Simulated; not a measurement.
# BN (F-43m) under biaxial strain in the (001) plane

Wanted: the shifts of the zone-centre modes of BN (F-43m) with strain.

Calculated with an electronic-structure code; DFT LDA, scalar-relativistic, plane waves, PAW; PAW set soft_1.

Report form: the programs' logs are mostly left out.

## (1) The structure

It takes space group F-43m (No. 216, cubic). Conventional cell: a = 3.626 Å, b = 3.626 Å, c = 3.626 Å, α = 90.00°, β = 90.00°, γ = 90.00°. B has 4 N at 1.57 Å nearest. N has 4 B at 1.57 Å nearest. Farther neighbours and most contacts between anions are not listed.

Structure file:

```cif
data_structure
_symmetry_space_group_name_H-M 'P 1'
_symmetry_Int_Tables_number 1
_cell_length_a 2.5640
_cell_length_b 2.5640
_cell_length_c 2.5640
_cell_angle_alpha 60.000
_cell_angle_beta 60.000
_cell_angle_gamma 60.000
_cell_volume 11.92
loop_
_atom_site_label
_atom_site_type_symbol
_atom_site_fract_x
_atom_site_fract_y
_atom_site_fract_z
_atom_site_occupancy
B1 B 0.00000 0.00000 0.00000 1
N2 N 0.25000 0.25000 0.25000 1
```

## (2) A rough relaxation first

The start is far from rest, so a relaxation with loose tolerances brings it close first.

Input file input.yaml:

```yaml
crystal:
  lattice:
    - [0.0, 1.813001, 1.813001]
    - [1.813001, 0.0, 1.813001]
    - [1.813001, 1.813001, 0.0]
  atoms:
    - { symbol: B, position: [0.0, 0.0, 0.0] }
    - { symbol: "N", position: [0.25, 0.25, 0.25] }
kpoints:
  mp_grid: { grid: [10, 10, 10] }
hamiltonian:
  xc: lda
  pseudopotentials: { kind: paw, paw: { folder: soft_1 }, xc_functional: pbe }
scf:
  occupations: { method: gaussian, width: 0.1 }
output:
  forces: true
  stress: true
  eigenvalues: true
relax:
  adjacent_minimum: "off"
  f_tol: 0.05
  max_steps: 80
  cell: { stress_tol: 0.5 }
```

Launch:

```
> dft run input.yaml --threads 4 --pin off --max-ram 10240MiB --backend cpu --events-out ev --progress --plain --runs-dir out
```

Elapsed: 3.4 s, on 4 threads of AMD EPYC (Zen 3), shared host; peak memory 0.28 GiB; 6.1 s of CPU time.

The steps of the relaxation:

```tsv
step	energy less that of the first step (eV)	largest force component (eV/Å)	pressure (GPa)	volume (Å³)
1	0.0000	0.0000	-14.38	11.92
2	-0.0182	0.0000	-6.15	11.66
3	-0.0226	0.0000	0.30	11.47
4*	-0.0208	0.0000	-0.03	11.47
```

Relaxation steps marked * repeat the geometry before them on a plane-wave basis chosen anew for their cell, so energy and pressure can jump there.

Forces are held to the 24 operations that the run works with; a distortion that breaks them can't arise in this run.

```tsv
conventional cell, symmetrised	before	after	change
a (Å)	3.626	3.580	-1.3 %
b (Å)	3.626	3.580	-1.3 %
c (Å)	3.626	3.580	-1.3 %
volume (Å³/atom)	5.96	5.73	-3.8 %
```

The relaxed structure:

```
B N
1.0
     0.00000    1.78994    1.78994
     1.78994    0.00000    1.78994
     1.78994    1.78994    0.00000
B N
1 1
Direct
  0.00000 0.00000 0.00000
  0.25000 0.25000 0.25000
```

This step gave:

- pressure: -0.02512 GPa
- gap on the k-mesh: 4.389 eV
- volume per atom: 5.735 Å³

In this step the volume went from 5.96 to 5.73 Å³/atom.

## (3) Bringing the structure to rest

Harmonic phonons are second derivatives at a point where the forces vanish, and they are wanted at zero stress, so atoms and cell are relaxed first.

input.yaml, the sections that differ from step 2:

```yaml
crystal:
  lattice:
    - [0.0, 1.7899407144, 1.7899407144]
    - [1.7899407144, 0.0, 1.7899407144]
    - [1.7899407144, 1.7899407144, 0.0]
  atoms:
    - { symbol: B, position: [0.0, 0.0, 0.0] }
    - { symbol: "N", position: [0.25, 0.25, 0.25] }
kpoints:
  mp_grid: { grid: [12, 12, 12] }
scf:
  occupations: { method: gaussian, width: 0.02 }
relax:
  adjacent_minimum: "off"
  f_tol: 0.005
  max_steps: 80
  cell: { stress_tol: 0.05 }
# hamiltonian, output: as in step 2
```

The job ended after 2.4 s (4 threads; peak memory 0.29 GiB).

Little changed from the start: no atom moved by 0.005 Å and no cell edge by 0.1 %.

This step gave:

```
pressure : -0.01829 GPa
```

In this step the volume went from 5.73 to 5.73 Å³/atom.

## (4) Tight relaxation

Phonons need small forces and stress, so the relaxation is finished with tight tolerances on 12×12×12 k points.

input.yaml, as its differences from that of step 3:

```diff
@@ -14,3 +14,3 @@
 scf:
-  occupations: { method: gaussian, width: 0.02 }
+  occupations: { method: fixed }
 output:
@@ -21,4 +21,4 @@
   adjacent_minimum: "off"
-  f_tol: 0.005
-  max_steps: 80
-  cell: { stress_tol: 0.05 }
+  f_tol: 0.001
+  max_steps: 60
+  cell: { stress_tol: 0.01 }
```

It took 3.4 s on 4 threads; peak memory 0.29 GiB.

Little changed from the start: no atom moved by 0.005 Å and no cell edge by 0.1 %.

This step gave:

- pressure: -0.007876 GPa

The forces vanish by symmetry and the pressure is -0.008 GPa, within the tolerances set. The cell now holds 5.73 Å³/atom.

## (5) Zone-centre response at rest

The modes at rest are the reference of the series, and the response to a field gives the dielectric tensor and the Born charges.

input.yaml, the sections that differ from step 4:

```yaml
crystal:
  lattice:
    - [0.0, 1.7899253154, 1.7899253154]
    - [1.7899253154, 0.0, 1.7899253154]
    - [1.7899253154, 1.7899253154, 0.0]
  atoms:
    - { symbol: B, position: [0.0, 0.0, 0.0] }
    - { symbol: "N", position: [0.25, 0.25, 0.25] }
output:
  eigenvalues: true
phonons:
  method: dfpt
  dielectric: true
  rigid_motions: translations
# kpoints, hamiltonian, scf: as in step 4
# relax: removed
```

It took 8.6 s on 4 threads; peak memory 0.39 GiB; 23 s of CPU time.

Numbers from this step:

* sum-rule residual before enforcement: 9.13e-5 eV/Å²
* miss of the charge sum rule: 5.66e-7 e
* point group: -43m
* highest optical mode at the zone centre (no LO-TO term): 1067 cm⁻¹
* lowest optical zone-centre mode: 1067 cm⁻¹
* mean high-frequency dielectric constant: 4.566
* largest Born charge (third of the trace): 1.877 e
* mean static dielectric constant: 6.744
* top of the zone-centre spectrum with the field: 1296 cm⁻¹

Without the LO-TO term. Patterns of degenerate modes are one choice out of their space. The modes at Γ (shares of kinetic energy by element, %):

```tsv
mode	frequency (cm⁻¹)	symmetry	B %	N %
1	0.0	acoustic	44	56
2	0.0	acoustic	44	56
3	0.0	acoustic	44	56
4	1066.7	T2	56	44
5	1066.7	T2	56	44
6	1066.7	T2	56	44
```

Displacements in mode 4 (1066.7 cm⁻¹), the largest set to 1:
```
B1   0.00  1.00  0.06
N2   0.00 -0.77 -0.04
```

Optical modes at the zone centre, without and with the macroscopic field of the longitudinal modes; each column is sorted by frequency, so a row need not hold one and the same mode. Modes with and without the field, by row:

```tsv
rank among optical modes	no field (cm⁻¹)	q along (1, 0, 0) (cm⁻¹)
1	1067	1067
2	1067	1067
3	1067	1296
```

Born charge (rows field, columns displacement) (e), principal values of the symmetric part by kind of site:

```tsv
atom	atoms with these values	low	middle	high	mean
B1	1	1.88	1.88	1.88	1.88
N2	1	-1.88	-1.88	-1.88	-1.88
```

In full for B1:

```
1.88 0.00 0.00
0.00 1.88 0.00
0.00 0.00 1.88
```

High-frequency dielectric tensor:

```
4.57 0.00 0.00
0.00 4.57 0.00
0.00 0.00 4.57
```

Static dielectric tensor (ions relaxed, fixed cell):

```
6.74 0.00 0.00
0.00 6.74 0.00
0.00 0.00 6.74
```

Transverse modes. Lines of the infrared spectrum (strongest = 100):

```tsv
position (cm⁻¹)	label	relative intensity
1067	T2	100
```

Before it was imposed, the acoustic sum rule was missed by 9.1e-5 eV/Å² and the charge sum rule by 5.7e-7 e. Small misses are needed for a sound result but don't prove that mesh and cutoff are converged. The lowest optical mode is real, 1067 cm⁻¹.

## (6) A member of the series: biaxial strain of +4 % in the (001) plane

The cell takes a biaxial strain of +4 % in the (001) plane. The strained lengths are held, while the rest of the cell and the atoms relax.

input.yaml, the sections that differ from step 5:

```yaml
crystal:
  lattice:
    - [0.0, 1.8615223281, 1.7646963715]
    - [1.8615223281, 0.0, 1.7646963715]
    - [1.8615223281, 1.8615223281, 0.0]
  atoms:
    - { symbol: B, position: [0.0, 0.0, 0.0] }
    - { symbol: "N", position: [0.25, 0.25, 0.25] }
  conventional_axes: [[-1, 1, 1], [1, -1, 1], [1, 1, -1]]
output:
  forces: true
  stress: true
  eigenvalues: true
relax:
  adjacent_minimum: "off"
  f_tol: 0.001
  max_steps: 60
  cell: { stress_tol: 0.01, fix: [a, b, gamma] }
# kpoints, hamiltonian, scf: as in step 5
# phonons: removed
```

The job ended after 12 s (4 threads; peak memory 0.33 GiB).

Relaxation path:

```tsv
step	energy less that of the first step (eV)	largest force component (eV/Å)	pressure (GPa)	volume (Å³)
1	0.0000	0.0000	-22.97	12.23
2	-0.0008	0.0000	-21.72	12.18
3	-0.0009	0.0000	-21.42	12.17
4*	-0.0006	0.0000	-21.45	12.17
5	-0.0006	0.0000	-21.42	12.17
6*	-0.0006	0.0000	-21.42	12.17
```

Relaxation steps marked * repeat the geometry before them on a plane-wave basis chosen anew for their cell, so energy and pressure can jump there.

The run keeps the 8 symmetry operations that it works with, so distortions that break them were not tested.

```tsv
conventional cell, symmetrised	before	after	change
a (Å)	2.633	2.633	+0.0 %
b (Å)	2.633	2.633	+0.0 %
c (Å)	3.529	3.512	-0.5 %
volume (Å³/atom)	6.12	6.09	-0.5 %
```

The relaxed structure:

```
B N
1.0
     0.00000    1.86152    1.75611
     1.86152    0.00000    1.75611
     1.86152    1.86152    0.00000
B N
1 1
Cartesian
  0.0000 0.0000 0.0000
  0.9308 0.9308 0.8781
```

This step gave:

```yaml
pressure: -21.42 GPa
gap_on_the_k_mesh: 3.356 eV
volume_per_atom: 6.085 Å³
```

The forces vanish by symmetry.

The cell shrank by 0.5 % in volume.

## (7) Zone-centre modes of the member: biaxial strain of +4 % in the (001) plane

The zone-centre modes follow for biaxial strain of +4 % in the (001) plane, with the response to a field.

input.yaml, the sections that differ from step 6:

```yaml
crystal:
  lattice:
    - [0.0, 1.8615223281, 1.7561079107]
    - [1.8615223281, 0.0, 1.7561079107]
    - [1.8615223281, 1.8615223281, 0.0]
  atoms:
    - { symbol: B, position: [0.0, 0.0, 0.0] }
    - { symbol: "N", position: [0.25, 0.25, 0.25] }
output:
  eigenvalues: true
phonons:
  method: dfpt
  dielectric: true
  rigid_motions: translations
# kpoints, hamiltonian, scf: as in step 6
# relax: removed
```

The job ended after 35 s (4 threads; peak memory 0.59 GiB).

This step gave:

| Item | Value |
| --- | --- |
| sum-rule residual before enforcement | 3.30e-4 eV/Å² |
| miss of the charge sum rule | 2.94e-6 e |
| point group | -42m |
| highest optical mode at the zone centre (no LO-TO term) | 1010 cm⁻¹ |
| lowest optical zone-centre mode | 971.0 cm⁻¹ |
| mean high-frequency dielectric constant | 4.644 |
| largest Born charge (third of the trace) | 1.916 e |
| mean static dielectric constant | 7.171 |
| top of the zone-centre spectrum with the field | 1227 cm⁻¹ |

Without the LO-TO term. Patterns of degenerate modes are one choice out of their space. The modes at Γ (shares of kinetic energy by element, %):

```tsv
mode	frequency (cm⁻¹)	symmetry	B %	N %
1	0.0	acoustic	44	56
2	0.0	acoustic	44	56
3	0.0	acoustic	44	56
4	971.0	E	56	44
5	971.0	E	56	44
6	1010.2	B2	56	44
```

Transverse modes. Lines of the infrared spectrum (strongest = 100):

```tsv
position (cm⁻¹)	label	relative intensity
971	E	100
1010	B2	42
```

Without the LO-TO term the lowest optical mode is real, 971 cm⁻¹, and the highest lies at 1010.2 cm⁻¹.

For the highest optical mode at the zone centre (no LO-TO term), step 5 gave 1067 cm⁻¹; this run, with strain 4 %, gives 1010 cm⁻¹ (-5 %).

## (8) Relaxation of a member: biaxial strain of -4 % in the (001) plane

The cell takes a biaxial strain of -4 % in the (001) plane. The strained lengths are held, while the rest of the cell and the atoms relax.

input.yaml, the sections that differ from step 7:

```yaml
crystal:
  lattice:
    - [0.0, 1.7183283026, 1.8143959494]
    - [1.7183283026, 0.0, 1.8143959494]
    - [1.7183283026, 1.7183283026, 0.0]
  atoms:
    - { symbol: B, position: [0.0, 0.0, 0.0] }
    - { symbol: "N", position: [0.25, 0.25, 0.25] }
  conventional_axes: [[-1, 1, 1], [1, -1, 1], [1, 1, -1]]
output:
  forces: true
  stress: true
  eigenvalues: true
relax:
  adjacent_minimum: "off"
  f_tol: 0.001
  max_steps: 60
  cell: { stress_tol: 0.01, fix: [a, b, gamma] }
# kpoints, hamiltonian, scf: as in step 7
# phonons: removed
```

Run time: 16 s. Hardware: 4 threads; peak memory 0.32 GiB; 32 s of CPU time.

Step by step:

```tsv
step	energy less that of the first step (eV)	largest force component (eV/Å)	pressure (GPa)	volume (Å³)
1	0.0000	0.0000	30.86	10.71
2	-0.0004	0.0000	29.27	10.75
3	-0.0004	0.0000	28.61	10.76
4	-0.0004	0.0000	28.60	10.76
5*	-0.0007	0.0000	28.65	10.76
6	-0.0007	0.0000	28.62	10.76
7	-0.0007	0.0000	28.61	10.76
8*	-0.0007	0.0000	28.61	10.76
```

Relaxation steps marked * repeat the geometry before them on a plane-wave basis chosen anew for their cell, so energy and pressure can jump there.

Forces are held to the 8 operations that the run works with; a distortion that breaks them can't arise in this run.

```tsv
conventional cell, symmetrised	before	after	change
a (Å)	2.430	2.430	-0.0 %
b (Å)	2.430	2.430	-0.0 %
c (Å)	3.629	3.645	+0.4 %
volume (Å³/atom)	5.36	5.38	+0.4 %
```

Final coordinates:

```xyz
2
Lattice="0.0000 1.7183 1.8224 1.7183 0.0000 1.8224 1.7183 1.7183 0.0000" Properties=species:S:1:pos:R:3 pbc="T T T"
B     0.0000    0.0000    0.0000
N     0.8592    0.8592    0.9112
```

Numbers from this step:

- pressure: 28.61 GPa
- gap on the k-mesh: 3.882 eV
- volume per atom: 5.381 Å³

The forces vanish by symmetry.

## (9) Modes of this member: biaxial strain of -4 % in the (001) plane

The zone-centre modes follow for biaxial strain of -4 % in the (001) plane, with the response to a field.

input.yaml, the sections that differ from step 8:

```yaml
crystal:
  lattice:
    - [0.0, 1.7183283026, 1.8224382523]
    - [1.7183283026, 0.0, 1.8224382523]
    - [1.7183283026, 1.7183283026, 0.0]
  atoms:
    - { symbol: B, position: [0.0, 0.0, 0.0] }
    - { symbol: "N", position: [0.25, 0.25, 0.25] }
output:
  eigenvalues: true
phonons:
  method: dfpt
  dielectric: true
  rigid_motions: translations
# kpoints, hamiltonian, scf: as in step 8
# relax: removed
```

Wall time 38 s (4 threads); peak memory 0.56 GiB; 91 s of CPU time.

This step gave:

| Quantity | Value |
| --- | --- |
| sum-rule residual before enforcement | 7.69e-5 eV/Å² |
| miss of the charge sum rule | 2.45e-6 e |
| highest optical mode at the zone centre (no LO-TO term) | 1155 cm⁻¹ |
| lowest optical zone-centre mode | 1130 cm⁻¹ |
| mean high-frequency dielectric constant | 4.533 |
| largest Born charge (third of the trace) | 1.857 e |
| mean static dielectric constant | 6.507 |
| top of the zone-centre spectrum with the field | 1374 cm⁻¹ |

Without the LO-TO term. Patterns of degenerate modes are one choice out of their space. The modes at Γ (shares of kinetic energy by element, %):

```tsv
mode	frequency (cm⁻¹)	symmetry	B %	N %
1	0.0	acoustic	44	56
2	0.0	acoustic	44	56
3	0.0	acoustic	44	56
4	1129.5	B2	56	44
5	1155.2	E	56	44
6	1155.2	E	56	44
```

Transverse modes. Lines of the infrared spectrum (strongest = 100):

```tsv
position (cm⁻¹)	label	relative intensity
1130	B2	59
1155	E	100
```

Without the LO-TO term the lowest optical mode is real, 1130 cm⁻¹, and the highest lies at 1155.2 cm⁻¹.

For the highest optical mode at the zone centre (no LO-TO term), step 5 gave 1067 cm⁻¹; this run, with strain -4 %, gives 1155 cm⁻¹ (+8 %).

## (10) The series together

The members are set side by side, also those not shown above.

Stress is positive in compression; energies are extrapolated to zero smearing, and E0 is that at rest; the axis is the normal of the plane; the edges not held and the atoms are relaxed in each cell. State of the crystal along the series:

```tsv
strain (%)	in-plane stress (GPa)	free strain along [001] (%)	E - E0 (meV/atom)	gap on mesh (eV)	ε∞ along the axis	ε∞ across the axis, mean	ε0 along the axis	ε0 across the axis, mean	largest Born charge in size, a third of the trace (e)	top mode with the field, highest of q along x, y and z (cm⁻¹)
-4	42.92	1.816	57.61	3.882	4.718	4.441	6.982	6.269	1.857	1374
-3	31	1.367	31.75	4.014	4.675	4.468	6.914	6.37	1.861	1354
-2	19.92	0.915	13.8	4.142	4.635	4.498	6.851	6.482	1.865	1335
-1	9.593	0.4591	3.382	4.269	4.599	4.531	6.795	6.606	1.871	1316
0	-0.007876	0	0	4.389	4.566	4.566	6.744	6.744	1.877	1296
1	-8.938	-0.4652	3.241	4.107	4.536	4.604	6.698	6.896	1.885	1278
2	-17.24	-0.935	12.73	3.84	4.51	4.644	6.658	7.065	1.895	1261
3	-24.97	-1.409	28.07	3.59	4.487	4.687	6.624	7.252	1.905	1244
4	-32.14	-1.889	48.9	3.356	4.467	4.732	6.595	7.459	1.917	1227
```

Without the LO-TO term; optical modes are counted from below at rest and tracked from member to member by their patterns, and modes that stay within 0.3 cm⁻¹ of each other stand once; labels, where given, are those at rest; the edges not held and the atoms are relaxed in each cell. Optical modes along the series:

```tsv
strain (%)	optical mode 1 T2, doublet (cm⁻¹)	optical mode 2 T2, singlet (cm⁻¹)
-4	1155	1130
-3	1134	1113
-2	1112	1097
-1	1090	1082
0	1067	1067
1	1043	1052
2	1020	1038
3	995.6	1024
4	971	1010
```

Value and slope at zero strain of a cubic (a lower polynomial where under five rows exist) through the rows within 2 % of rest. Slopes at rest:

```tsv
mode	frequency (cm⁻¹)	shift per percent of strain (cm⁻¹)	shift per GPa of compressive stress (cm⁻¹)
optical mode 1 T2, doublet	1067	-23.04	2.49
optical mode 2 T2, singlet	1067	-14.91	1.61
```

## (11) Summary of results

```
members                                                          : 9
highest optical mode at the zone centre (no LO-TO term), at rest : 1067 cm⁻¹
biaxial modulus in the (001) plane                               : 926 GPa
optical mode 1 T2, doublet, shift per percent                    : -23.04 cm⁻¹
optical mode 2 T2, singlet, shift per percent                    : -14.91 cm⁻¹
```

The stress changes by 9.26 GPa for each percent, a biaxial modulus of 926 GPa in the (001) plane. For each percent the free edge responds with -0.46 %. The strain lowers the symmetry: the level at 1066.7 cm⁻¹ splits, into 1155.2 and 1129.5 cm⁻¹ at -4 %. The fastest shift in the table of slopes is -23.0 cm⁻¹ for each percent (optical mode 1 T2, doublet), or 2.5 cm⁻¹ for each GPa of compressive stress. For small strain, the measured shift of a line that Raman or infrared light can see, divided by its slope, estimates the stress, if the state of stress is of this kind. For infrared-active modes these slopes hold for the transverse lines; longitudinal ones carry the field and shift otherwise. These are harmonic frequencies at zero temperature: anharmonic shifts, linewidths and thermal expansion are left out. The PAW files were made for PBE; the program adapts parts of them to the functional of the run, but their partial waves stay those of PBE, an approximation that was not tested in this session. Only the zone centre was solved, so an instability at another wavevector cannot show here.

[Logs are printed without paths, hosts, clocks, repeated set-up lines and the standing remarks that a program may print on its own settings, such as how far it seeks lower states.]

[Hosts, paths, dates, database ids (printed as entryN), source tags and the programs' standing remarks are cut or masked in the printed files.]
